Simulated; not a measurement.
# A low-energy model for NaNiO2 (C2/m): bands, U and J

Aim: U, U′ and J for the Ni eg shell of NaNiO2 (C2/m).

Main program and level: unnamed code; non-magnetic LDA, then constrained RPA, plane waves, PAW.

### Step 1. Set-up

Symmetry: C2/m, No. 12, monoclinic system. Conventional cell: a = 5.330 Å, b = 2.860 Å, c = 5.590 Å, α = 90.00°, β = 110.50°, γ = 90.00°. Nearest to Na lie 6 O at 2.29 to 2.34 Å. Nearest to Ni lie 6 O at 1.95 to 2.17 Å. Nearest to O lie 3 Ni at 1.95 to 2.17 Å and 3 Na at 2.29 to 2.34 Å. Farther neighbours and most contacts between anions are not listed.

The cell and positions come from the Crystallography Open Database and are kept as given unless a step says otherwise. The program's search for lower electronic states was switched off, so nothing shows that the state found is the lowest. The default PAW set here is soft_2. Its files were made with PBE.

### Step 2. LDA bands and orbital weights

This step: DFT, LDA, plane waves, PAW.

Input file input.yaml:

```yaml
crystal:
  lattice:
    - [-2.03244917, -0.01012377, -2.23968143]
    - [-0.01012377, -2.03244917, -2.23968143]
    - [-2.36130828, -2.36130828, 4.48291717]
  atoms:
    - { symbol: Na, position: [0.5, 0.5, 0.5] }
    - { symbol: Ni, position: [0.0, 0.0, 0.0] }
    - { symbol: O, position: [0.278, 0.278, 0.795] }
    - { symbol: O, position: [0.722, 0.722, 0.205] }
kpoints:
  mp_grid: { grid: [8, 8, 4] }
  band_path:
    path:
      - [[0.0, 0.0, 0.0], [-0.33204316, 0.33204316, 0.0]]
      - [[-0.66795684, -0.33204316, 0.0], [-0.5, -0.5, 0.0], [0.0, 0.0, 0.0], [-0.5, -0.5, 0.5], [-0.69535258, -0.30464742, 0.5]]
      - [[-0.30464742, 0.30464742, 0.5], [0.0, 0.0, 0.5], [0.0, 0.0, 0.0]]
      - [[-0.5, 0.0, 0.5], [0.0, 0.0, 0.0], [-0.5, 0.0, 0.0]]
    npoints: 10
hamiltonian:
  xc: lda
scf:
  occupations: { method: gaussian, width: 0.08 }
  n_extra_bands: 19
  max_iter: 150
  lower_state_search: "off"
output:
  eigenvalues: true
  fatbands: true
  write_density: true
  write_potential: true
  elf: true
  volumetric_format: npy
```

Command:

```sh
$ dft run input.yaml --threads 8 --pin off --max-ram 14745MiB --backend cpu --events-out ev --progress --plain --runs-dir out
```

Numbers of over 12 decimals in the logs are rounded to 6 here.

Log:

```text
scf.n_extra_bands = 19 over 20 filled bands (N_el = 39.0): the run solves 39 bands
Engine: dft, aarch64-unknown-linux-gnu
Pseudopotentials: kind: paw
Pseudopotential: Na, paw, valence charge 9, recommended cutoff 420 eV (normal), Na.paw
Pseudopotential: Ni, paw, valence charge 18, recommended cutoff 420 eV (normal), Ni.paw
Pseudopotential: O, paw, valence charge 6, recommended cutoff 420 eV (normal), O.paw
Functional definition: SPW92
  exchange = slater_x
  correlation = pw_c
Crystal: 4 atoms, lattice volume = 39.908 Å³
Basis set: ecut = 420 eV, 775 PW (Γ)
Bands: 39, of which v1, the nominal top of the filled ones, is band 20 counted from 1 (19 counted from 0)
Symmetry: 4 space group operations
Space group: C2/m (ITA 12), of the structure as read, at distance tolerance 3.4e-5 Å
k-points: 78 of 256
Non-local potential: Na, projectors of the file, l = 0: 3, l = 1: 2, l = 2: 1
Non-local potential: Ni, projectors of the file, l = 0: 3, l = 1: 2, l = 2: 3, l = 3: 1
Non-local potential: O, projectors of the file, l = 0: 2, l = 1: 2, l = 2: 1
PAW form: soft (Blöchl's): semilocal exchange-correlation on the pseudo side does not see the compensation charge
PAW frozen core: Na, regenerated for the run's functional, and the local potential with it (the file was generated under x = pbe(κ = 0.804, μ = 0.219515), c = pbe(β = 0.066725))
PAW frozen core: Ni, regenerated for the run's functional, and the local potential with it (the file was generated under x = pbe(κ = 0.804, μ = 0.219515), c = pbe(β = 0.066725))
PAW frozen core: O, regenerated for the run's functional, and the local potential with it (the file was generated under x = pbe(κ = 0.804, μ = 0.219515), c = pbe(β = 0.066725))
PAW one-centre angular grid: Na, 110 points (default); XC on 64 Gauss nodes
PAW one-centre angular grid: Ni, 590 points (default); XC on 64 Gauss nodes
PAW one-centre angular grid: O, 110 points (default); XC on 64 Gauss nodes
Initial density: superposition of atomic densities (neutral atoms: chi_scale 0, normalization atom), corrected by the library's trained network
Initial wavefunctions: pseudopotential atomic-orbital guess
Functional: x = slater, c = lda
SCF iter   1: F=—  HF=-8349.913883 eV  |F-HF|=—  |Δ(HF+E_count)|=         —  Δρ=2.48e-2  dr2=1.44e-1  ethr=1.77e-3  ⟨swp⟩=5.4  Hψ=12691  notcnv=0  defer=572
preconditioner: auto → LDOS  [metal: Δε(μ)=0.014 eV  Ē_g=27.032 eV  σ=0.080 eV  W_gap=0.10  n_scr=16 (ndim 8)  ℏωp=31.7 eV  f_vac=0.059  D(μ)=5.28/eV (n_scr^D=80)  β→1.0]
SCF iter   2: F=—  HF=-8349.902716 eV  |F-HF|=—  |Δ(HF+E_count)|=   1.12e-2  Δρ=2.53e-2  dr2=1.11e-1  ethr=3.70e-4  ⟨swp⟩=2.0  Hψ=5361  notcnv=0  defer=972
SCF iter   3: F=—  HF=-8349.869229 eV  |F-HF|=—  |Δ(HF+E_count)|=   3.35e-2  Δρ=7.32e-3  dr2=1.11e-2  ethr=2.85e-4  ⟨swp⟩=2.8  Hψ=3987  notcnv=0  defer=972
SCF iter   4: F=—  HF=-8349.867837 eV  |F-HF|=—  |Δ(HF+E_count)|=   1.39e-3  Δρ=6.91e-3  dr2=1.30e-2  ethr=2.85e-5  ⟨swp⟩=2.5  Hψ=2830  notcnv=0  defer=972
SCF iter   5: F=—  HF=-8349.866868 eV  |F-HF|=—  |Δ(HF+E_count)|=   9.69e-4  Δρ=4.78e-3  dr2=6.53e-3  ethr=2.85e-5  ⟨swp⟩=1.0  Hψ=2275  notcnv=0  defer=972
SCF iter   6: F=—  HF=-8349.866487 eV  |F-HF|=—  |Δ(HF+E_count)|=   3.81e-4  Δρ=3.42e-3  dr2=3.61e-3  ethr=1.67e-5  ⟨swp⟩=1.0  Hψ=2235  notcnv=0  defer=972
SCF iter   7: F=—  HF=-8349.866221 eV  |F-HF|=—  |Δ(HF+E_count)|=   2.66e-4  Δρ=1.84e-3  dr2=1.12e-3  ethr=9.24e-6  ⟨swp⟩=1.0  Hψ=2091  notcnv=0  defer=972
SCF iter   8: F=—  HF=-8349.866085 eV  |F-HF|=—  |Δ(HF+E_count)|=   1.35e-4  Δρ=2.50e-4  dr2=1.38e-5  ethr=2.88e-6  ⟨swp⟩=1.0  Hψ=2319  notcnv=0  defer=972
SCF iter   9: F=—  HF=-8349.866079 eV  |F-HF|=—  |Δ(HF+E_count)|=   6.25e-6  Δρ=6.86e-5  dr2=8.09e-7  ethr=3.55e-8  ⟨swp⟩=1.9  Hψ=2767  notcnv=0  defer=967
SCF iter  10: F=-8349.866079 eV  HF=-8349.866079 eV  |F-HF|=1.49e-9  |Δ(HF+E_count)|=   2.22e-7  Δρ=2.27e-5  dr2=7.79e-8  ethr=2.56e-10  ⟨swp⟩=7.6  Hψ=13891  notcnv=0
SCF 1 converged in 10 iterations: F = -8349.866079 eV  dr2 = 7.79e-8
  greatest PAW one-centre occupation: 1.001 electrons in one spin orbital (limit 2), on the Ni atom at site 1 (counted from 0), in its partial waves of l = 1
NSCF: frozen V_eff on 94 k-points
SCF converged after 10 iterations
Free energy (F): -8349.866079 eV
Harris-Foulkes:  -8349.866079 eV  (|F-HF|=1.49e-9)
Internal energy: -8349.848374 eV  (E = F + TS)
E sigma→0 (E₀):  -8349.857227 eV
Entropy (-TS):   -0.017705 eV (-4.426 meV/atom)
Fermi energy:    9.439278 eV
--- Per-component energies (eV) ---
  E_band       = -594.397109
  E_kinetic    = 744.218525
  E_local      = -6201.004804  (includes V_loc(G=0)·N_el)
  E_nonlocal   = 853.930517
  E_hartree    = 2491.409257
  E_xc         = -266.308400
  E_vxc        = -343.725115  (∫ρ·V_xc dr)
  E_paw        = -2097.046335  (= ΣΔE_a)
  E_vpaw       = -630.627666  (= ΣTr[D̂ρ^β])
  E_aug_tail   = 0.005121  (compensation charges beyond the density's cutoff)
  E_ewald      = -3875.821107
  E_core_change = 0.768853  (= ΣΔE_core)
  E_smearing   = -0.017705  (= −TS)
  E_closure    = -0.000000  (closes the sum)
  Σ components = -8349.866079   (vs F -8349.866079, Δ=0.00e0)
--- Band table (eV; the first three rows and the last of 78) ---
  k-point 0: bands = [... 16 lower, 7.3833, 7.4767, 8.0762, 9.8121, 10.2533, 12.8102, 16.5901, 18.6891, ... 15 higher]
  k-point 1: bands = [... 16 lower, 7.3099, 7.4775, 8.1551, 9.8495, 10.2826, 13.5298, 16.2183, 18.5443, ... 15 higher]
  k-point 2: bands = [... 16 lower, 7.2892, 7.4782, 8.1857, 9.8826, 10.3111, 14.8869, 15.1219, 18.4631, ... 15 higher]
  k-point 77: bands = [... 16 lower, 7.4052, 7.8709, 8.1771, 9.4710, 10.1955, 17.5650, 18.1209, 19.0086, ... 15 higher]
```

It took 1.5 s on 8 threads of Arm Neoverse V2, shared host; peak memory 0.43 GiB; 9.8 s of CPU time.

In the SCF lines HF is the Harris–Foulkes energy and dr2 the Hartree energy of the density residual, in eV; the loop may stop once dr2 is under the threshold and the program's other checks hold. Hψ counts applications of the Hamiltonian.

The electronic bands at the labelled points (eV, zero at the Fermi level):

```csv
point,band 16,band 17,band 18,band 19,band 20,band 21,band 22,band 23
Γ,-2.18,-2.06,-1.96,-1.36,0.37,0.81,3.37,7.15
halfway,-2.92,-1.75,-1.37,-0.95,-0.13,0.32,6.16,9.21
C,-3.87,-1.80,-1.38,-1.18,-0.09,0.30,8.98,9.22
jump to C2,-3.87,-1.80,-1.38,-1.18,-0.09,0.30,8.98,9.22
halfway,-3.24,-1.72,-1.45,-1.32,0.13,0.39,7.77,9.10
Y2,-3.11,-2.12,-1.57,-1.28,0.21,0.77,7.01,8.74
halfway,-2.66,-1.96,-1.50,-1.02,-0.12,0.76,5.50,8.65
Γ,-2.18,-2.06,-1.96,-1.36,0.37,0.81,3.37,7.15
halfway,-2.53,-1.96,-1.49,-1.00,-0.30,0.73,5.45,8.84
M2,-3.11,-2.03,-1.57,-1.26,0.03,0.76,8.13,8.68
halfway,-3.57,-1.67,-1.37,-1.28,0.02,0.28,8.52,9.08
D,-3.91,-1.84,-1.47,-1.07,-0.03,0.30,8.57,9.19
jump to D2,-3.91,-1.84,-1.47,-1.07,-0.03,0.30,8.57,9.19
halfway,-2.83,-1.78,-1.22,-1.15,-0.06,0.08,6.67,7.83
A,-2.18,-2.15,-1.96,-1.25,0.44,0.87,5.45,5.68
halfway,-2.16,-2.13,-1.96,-1.28,0.41,0.84,4.09,6.78
Γ,-2.18,-2.06,-1.96,-1.36,0.37,0.81,3.37,7.15
jump to L2,-3.07,-2.11,-1.68,-1.36,0.28,0.56,6.96,8.92
halfway,-2.68,-1.82,-1.36,-1.17,0.04,0.38,5.56,8.69
Γ,-2.18,-2.06,-1.96,-1.36,0.37,0.81,3.37,7.15
halfway,-2.63,-1.80,-1.34,-1.10,-0.12,0.34,5.70,8.67
V2,-3.23,-2.03,-1.68,-1.33,0.17,0.50,8.54,8.56
```

Of the projections kept (Ni 3d, O 2p), the largest for each band there; the rest of the weight can lie on other orbitals:

```csv
point,band 16,band 17,band 18,band 19,band 20,band 21,band 22,band 23
Γ,Ni 3d 0.98,O 2p 0.99,Ni 3d 1.00,Ni 3d 0.81,O 2p 0.50,O 2p 0.56,Ni 3d 0.02,-
C,O 2p 0.64,Ni 3d 0.95,Ni 3d 0.82,Ni 3d 0.79,Ni 3d 0.61,Ni 3d 0.53,O 2p 0.02,O 2p 0.02
C2,O 2p 0.64,Ni 3d 0.95,Ni 3d 0.82,Ni 3d 0.79,Ni 3d 0.61,Ni 3d 0.53,O 2p 0.02,O 2p 0.02
Y2,O 2p 0.98,Ni 3d 0.87,Ni 3d 1.00,Ni 3d 0.90,Ni 3d 0.56,O 2p 0.55,-,-
Γ,Ni 3d 0.98,O 2p 0.99,Ni 3d 1.00,Ni 3d 0.81,O 2p 0.50,O 2p 0.56,Ni 3d 0.02,-
M2,O 2p 0.98,Ni 3d 0.87,Ni 3d 1.00,Ni 3d 0.88,Ni 3d 0.61,O 2p 0.54,O 2p 0.09,O 2p 0.03
```

Valence density in the ac plane of the conventional cell at fractional y = 0.500, with atoms of Na and Ni and O within 0.2 Å of it. It is the smooth field of the valence electrons, not physical close to the nuclei.

Ten steps, logarithmic in the rise over the least value, from '0' (0 e/Å³) to '9' (42 e/Å³), each cell a mean:
```
000013797311211
000002453124431
000001111145541
000000000245531
000000000133210
331000000011002
762000000000026
851000000000047
520000000000036
101221000000011
013443100000000
025653100000000
135542123210000
123321367410000
011112699510000
```
Columns run along a (5.3 Å), rows up along c (5.6 Å), edges of the conventional cell, whose origin can differ from the input's. Atoms in or near the plane, at fractional coordinates: Na at (0.00, 0.50), Ni at (0.50, 0.00), O at (0.22, 0.20), O at (0.78, 0.80).

Electrostatic potential energy in the ac plane of the conventional cell at fractional y = 0.500, with atoms of Na and Ni and O within 0.2 Å of it. With pseudopotentials it is smooth inside the atoms' cores, unlike the true potential.

Ten even steps from '_' (-56 eV) to '@' (13 eV), each cell a mean:
```
@@@@@@@@@@++..__..++@@@@@@@@@@
@@@@@@@@@@##==--**%%%%**==**@@
@@@@@@@@@@@@%%%%@@@@++::::++@@
@@@@@@@@@@@@@@@@@@@@==::--##@@
@@@@@@@@@@@@@@@@@@@@##**%%@@@@
****%%@@@@@@@@@@@@@@@@@@@@@@%%
__--##@@@@@@@@@@@@@@@@@@@@%%--
__--%%@@@@@@@@@@@@@@@@@@@@++__
--##@@@@@@@@@@@@@@@@@@@@@@**::
%%@@@@@@%%@@@@@@@@@@@@@@@@%%%%
@@@@##====##@@@@@@@@@@@@@@@@@@
@@%%--..--##@@@@@@@@@@@@@@@@@@
@@##--::++%%@@##**##@@@@@@@@@@
@@%%####%%%%++::..==%%@@@@@@@@
@@@@@@@@@@**..____--%%@@@@@@@@
```
Columns run along a (5.3 Å; values clipped at the 3rd and 97th percentile), rows up along c (5.6 Å), edges of the conventional cell, whose origin can differ from the input's. Atoms in or near the plane, at fractional coordinates: Na at (0.00, 0.50), Ni at (0.50, 0.00), O at (0.22, 0.20), O at (0.78, 0.80).

### Step 3. Constrained RPA: Ni eg, bands v1 to c1, 8×8×4 mesh, medium accuracy

Constrained RPA screens the interaction with every transition except those inside the target bands, which a later many-body model would treat itself.

This step: constrained RPA on LDA, plane waves, PAW.

input.yaml, the sections that differ from step 2:

```yaml
kpoints:
  mp_grid: { grid: [8, 8, 4] }
output:
  crpa:
    kmesh: [8, 8, 4]
    target_bands: [v1, c1]
    projections: [{ species: Ni, l: d, shell: 3, orbitals: [dz2, dx2-y2] }]
  local_orbitals:
    kmesh: [8, 8, 4]
    orbitals: [{ species: Ni, l: d, shell: 3, orbitals: [dz2, dx2-y2] }]
    window: { bands: [v1, c1] }
    seedname: lo
# crystal, hamiltonian, scf: as in step 2
```

Log:

```text
[...]
Crystal: 4 atoms, lattice volume = 39.908 Å³
Basis set: ecut = 420 eV, 775 PW (Γ)
Bands: 39, of which v1, the nominal top of the filled ones, is band 20 counted from 1 (19 counted from 0)
[... 1 set-up line as in the run before ...]
[...]
k-points: 78 of 256
[...]
SCF iter   1: F=—  HF=-8349.913873 eV  |F-HF|=—  |Δ(HF+E_count)|=         —  Δρ=2.48e-2  dr2=1.44e-1  ethr=1.77e-3  ⟨swp⟩=5.4  Hψ=12691  notcnv=0  defer=572
[...]
SCF iter  10: F=-8349.866079 eV  HF=-8349.866079 eV  |F-HF|=1.49e-9  |Δ(HF+E_count)|=   2.22e-7  Δρ=2.27e-5  dr2=7.79e-8  ethr=2.56e-10  ⟨swp⟩=7.6  Hψ=13890  notcnv=0
SCF 1 converged in 10 iterations: F = -8349.866079 eV  dr2 = 7.79e-8
[...]
NSCF: frozen V_eff on 80 k-points
[...]
cRPA screening: q 1/256
cRPA screening: q 2/256
cRPA screening: q 4/256 (q-point 3)
cRPA screening: q 5/256
cRPA screening: q 9/256 (q-point 6)
cRPA screening: q 13/256 (q-point 7)
cRPA screening: q 17/256 (q-point 8)
cRPA screening: q 21/256 (q-point 9)
cRPA screening: q 25/256 (q-point 10)
cRPA screening: q 29/256 (q-point 11)
cRPA screening: q 33/256 (q-point 12)
cRPA screening: q 37/256 (q-point 13)
cRPA screening: q 41/256 (q-point 14)
cRPA screening: q 45/256 (q-point 15)
cRPA screening: q 49/256 (q-point 16)
cRPA screening: q 53/256 (q-point 17)
cRPA screening: q 55/256 (q-point 18)
cRPA screening: q 59/256 (q-point 19)
cRPA screening: q 61/256 (q-point 37)
cRPA screening: q 63/256 (q-point 38)
cRPA screening: q 65/256 (q-point 39)
cRPA screening: q 67/256 (q-point 40)
cRPA screening: q 69/256 (q-point 41)
cRPA screening: q 73/256 (q-point 42)
cRPA screening: q 77/256 (q-point 43)
cRPA screening: q 81/256 (q-point 44)
cRPA screening: q 85/256 (q-point 45)
[...]
cRPA screening: q 237/256 (q-point 115)
cRPA screening: q 241/256 (q-point 116)
cRPA screening: q 245/256 (q-point 117)
cRPA screening: q 247/256 (q-point 118)
cRPA screening: q 251/256 (q-point 119)
cRPA screening: q 253/256 (q-point 145)
cRPA screening: q 254/256 (q-point 146)
cRPA screening: q 256/256 (q-point 147)
SCF converged after 10 iterations
Free energy (F): -8349.866079 eV
[...]
Internal energy: -8349.848374 eV  (E = F + TS)
E sigma→0 (E₀):  -8349.857227 eV
Entropy (-TS):   -0.017705 eV (-4.426 meV/atom)
Fermi energy:    9.439278 eV
[...]
--- Band table (eV; the first three rows and the last of 78) ---
  k-point 0: bands = [... 16 lower, 7.3833, 7.4767, 8.0762, 9.8121, 10.2533, 12.8102, 16.5901, 18.6891, ... 15 higher]
  k-point 1: bands = [... 16 lower, 7.3099, 7.4775, 8.1551, 9.8495, 10.2826, 13.5298, 16.2183, 18.5443, ... 15 higher]
  k-point 2: bands = [... 16 lower, 7.2892, 7.4782, 8.1857, 9.8826, 10.3111, 14.8869, 15.1219, 18.4631, ... 15 higher]
  k-point 77: bands = [... 16 lower, 7.4052, 7.8709, 8.1771, 9.4710, 10.1955, 17.5650, 18.1209, 19.0086, ... 15 higher]
--- cRPA (band scheme, projected local orbitals): target bands 20..21 (1-based), 2 Wannier function(s), 8×8×4 mesh, 42 bands' worth read of 47 solved, ecut_chi 136.0 eV, v(q+G=0) probe_charge, pair densities all_electron ---
  χ-basis size per q: N_G = 137..156
  window electrons = 1.0000, filled by tetrahedron_uncorrected; constrained ε̄⁻¹(q = 0, 0) head = 0.147069; min gauge Gram eig = 0.3871
  Kanamori averages over each shell's own Wannier functions (sites counted from 0, functions from 1):
    Site 1, 3D, 2 of 5 d orbitals (Wannier functions 1, 2; wannier90's mr 1, 4):
      screened: U = 2.0564 eV, U' = 1.2992 eV, J = 0.3134 eV
      screened, to within: U = 3.5e-3 eV, U' = 3.5e-3 eV, J = 4.3e-4 eV
      bare: V = 14.2913 eV, V' = 12.8082 eV, J = 0.6018 eV
  Hermiticity witness max|P − P†| over intra, direct and exchange elements: 1.24e-14 eV (screened), 1.40e-23 eV (bare)
  Reality witness max|Im| over intra, direct and exchange elements: 2.07e-21 eV (screened), 2.86e-19 eV (bare)
```

It took 5.4 min on 8 threads; peak memory 0.67 GiB; 39 min of CPU time.

Numbers from this step:

| Item | Value |
| --- | --- |
| U | 2.056 eV |
| U prime (inter-orbital) | 1.299 eV |
| J | 0.3134 eV |
| bare V | 14.29 eV |
| bare J | 0.6018 eV |
| stated bound on U | 0.003444 eV |
| U over bare V | 0.1439 |
| electrons in the window | 1.0000 |
| head of the constrained inverse dielectric matrix | 0.1471 |
| least eigenvalue of the projection's overlap | 0.3871 |
| target functions | 2 |
| bands in the sums | 42 |
| r.m.s. miss of the model bands | 0.003647 eV |
| width of the target bands | 1.344 eV |
| weight of the projected orbitals in the window | 0.5151 |

On the Ni eg shell, screening brings the on-site interaction from 14.3 eV down to U = 2.06 eV.

Kanamori averages over each shell's functions. Crpa shells, by row:

```csv
site,element,shell,orbitals,U (eV),U' (eV),J (eV),bare V (eV),bare V' (eV),bare J (eV),bound on U (eV)
2,Ni,3D,2,2.056,1.299,0.3134,14.29,12.81,0.6018,0.003444
```

Density-density elements U_iijj, eV. U matrix, by row:

```csv
orbital,Ni2 dz2,Ni2 dx2-y2
Ni2 dz2,1.999,1.299
Ni2 dx2-y2,1.299,2.113
```

Exchange elements U_ijji, eV. J matrix, by row:

```csv
orbital,Ni2 dz2,Ni2 dx2-y2
Ni2 dz2,-,0.313
Ni2 dx2-y2,0.313,-
```

Projected local orbitals of the target window. The electronic bands at the labelled points (eV, zero at the Fermi level; # counts the bands kept):

```csv
point,#1,#2
Γ,0.37,0.81
halfway,-0.11,0.32
C,-0.08,0.30
jump to C2,-0.08,0.30
halfway,0.12,0.39
Y2,0.21,0.77
halfway,-0.12,0.76
Γ,0.37,0.81
halfway,-0.30,0.73
M2,0.03,0.76
halfway,0.02,0.28
D,-0.03,0.30
jump to D2,-0.03,0.30
halfway,-0.06,0.07
A,0.44,0.87
halfway,0.41,0.84
Γ,0.37,0.81
jump to L2,0.28,0.56
halfway,0.04,0.38
Γ,0.37,0.81
halfway,-0.12,0.34
V2,0.17,0.50
```

The same for Kohn-Sham, solved directly:

```csv
point,#1,#2
Γ,0.37,0.81
C,-0.09,0.30
C2,-0.09,0.30
Y2,0.21,0.77
Γ,0.37,0.81
M2,0.03,0.76
D,-0.03,0.30
D2,-0.03,0.30
A,0.44,0.87
Γ,0.37,0.81
L2,0.28,0.56
Γ,0.37,0.81
V2,0.17,0.50
```

The first set of electronic bands as a text plot (rows in eV; labels by their first letter):

```
    0.8 |                                      ***
    0.8 |                 ****                    *
    0.8 |            *****    *****           *          **
    0.7 |*          *              *
    0.7 |
    0.6 |                                               *  *
    0.6 |                                          *
    0.5 | *        *                *                  *        *
    0.5 |     **                             * *    *          *
    0.4 |    *  *                             * **   *
    0.4 |*                  *           *    *    *   *  ** ***
    0.3 |  *               *             *
    0.3 | * *    **                  * *           *    *  *
    0.2 |           **                *
    0.2 |  *       *  *      *              *       *  *        *
    0.1 |
    0.1 |              *                  **         *         *
    0.0 |   *     *               *****   *           *
    0.0 |        *        *   *        ***  *               *
   -0.1 |                        *         *
   -0.1 |               **                                   **
   -0.2 |    *  *
   -0.2 |     **
   -0.3 |                      **
         Γ      C|C  Y      Γ     M   D|D      A Γ|L     Γ      V
```

Onsite levels, by row:

```csv
orbital,level less Fermi level (eV)
Ni2 dz2,0.0409
Ni2 dx2-y2,0.3863
```

Largest distinct elements between sites. Hoppings, by row:

```csv
from,to,cell,distance (Å),t (eV)
Ni2 dx2-y2,Ni2 dx2-y2,-2 2 0,5.72,0.1093
Ni2 dx2-y2,Ni2 dx2-y2,1 -1 0,2.86,0.0727
Ni2 dz2,Ni2 dz2,-2 0 0,6.049,0.0612
Ni2 dx2-y2,Ni2 dz2,-1 0 0,3.024,-0.0382
Ni2 dx2-y2,Ni2 dx2-y2,1 1 1,6.228,0.0336
Ni2 dz2,Ni2 dx2-y2,-2 0 0,6.049,-0.0324
Ni2 dz2,Ni2 dz2,-1 1 0,2.86,-0.0219
Ni2 dz2,Ni2 dx2-y2,-1 1 -1,6.279,-0.0211
Ni2 dz2,Ni2 dz2,0 1 0,3.024,0.0209
Ni2 dz2,Ni2 dz2,-1 1 1,6.279,0.0182
Ni2 dz2,Ni2 dz2,-1 -1 0,5.33,0.0149
Ni2 dx2-y2,Ni2 dx2-y2,2 -1 1,6.806,-0.0134
```

### Step 4. What came out

```
Ni eg  : U 2.06 eV, U′ 1.30 eV, J 0.31 eV, bare V 14.3 eV
method : constrained RPA on non-magnetic LDA, 8×8×4 mesh, static; search for lower states off
```

What this shows: For Ni eg, screening cuts the on-site interaction from 14.29 eV to 2.06 eV. U − 2J differs from U′ by +0.13 eV, so the Kanamori relation is only rough here. U is 1.5 times the width of the target bands. The parent state is non-magnetic and the interaction static (zero frequency); U depends on the window and the orbitals, so it belongs to this model alone. The bands cross the Fermi level under this constraint, which need not be the crystal's state: magnetic order, correlation or a lattice distortion may open a gap.

[Paths, hosts, dates, memory and timing lines, banners, echoed tables and standing remarks are left out of the program output.]

[Logs are printed without paths, hosts, clocks, repeated set-up lines and the standing remarks that a program may print on its own settings, such as how far it seeks lower states.]

[Runs of the session that timed out or met a known fault of the program may be left out.]

[Hosts, paths, dates, database ids (printed as entryN), source tags and the programs' standing remarks are cut or masked in the printed files.]
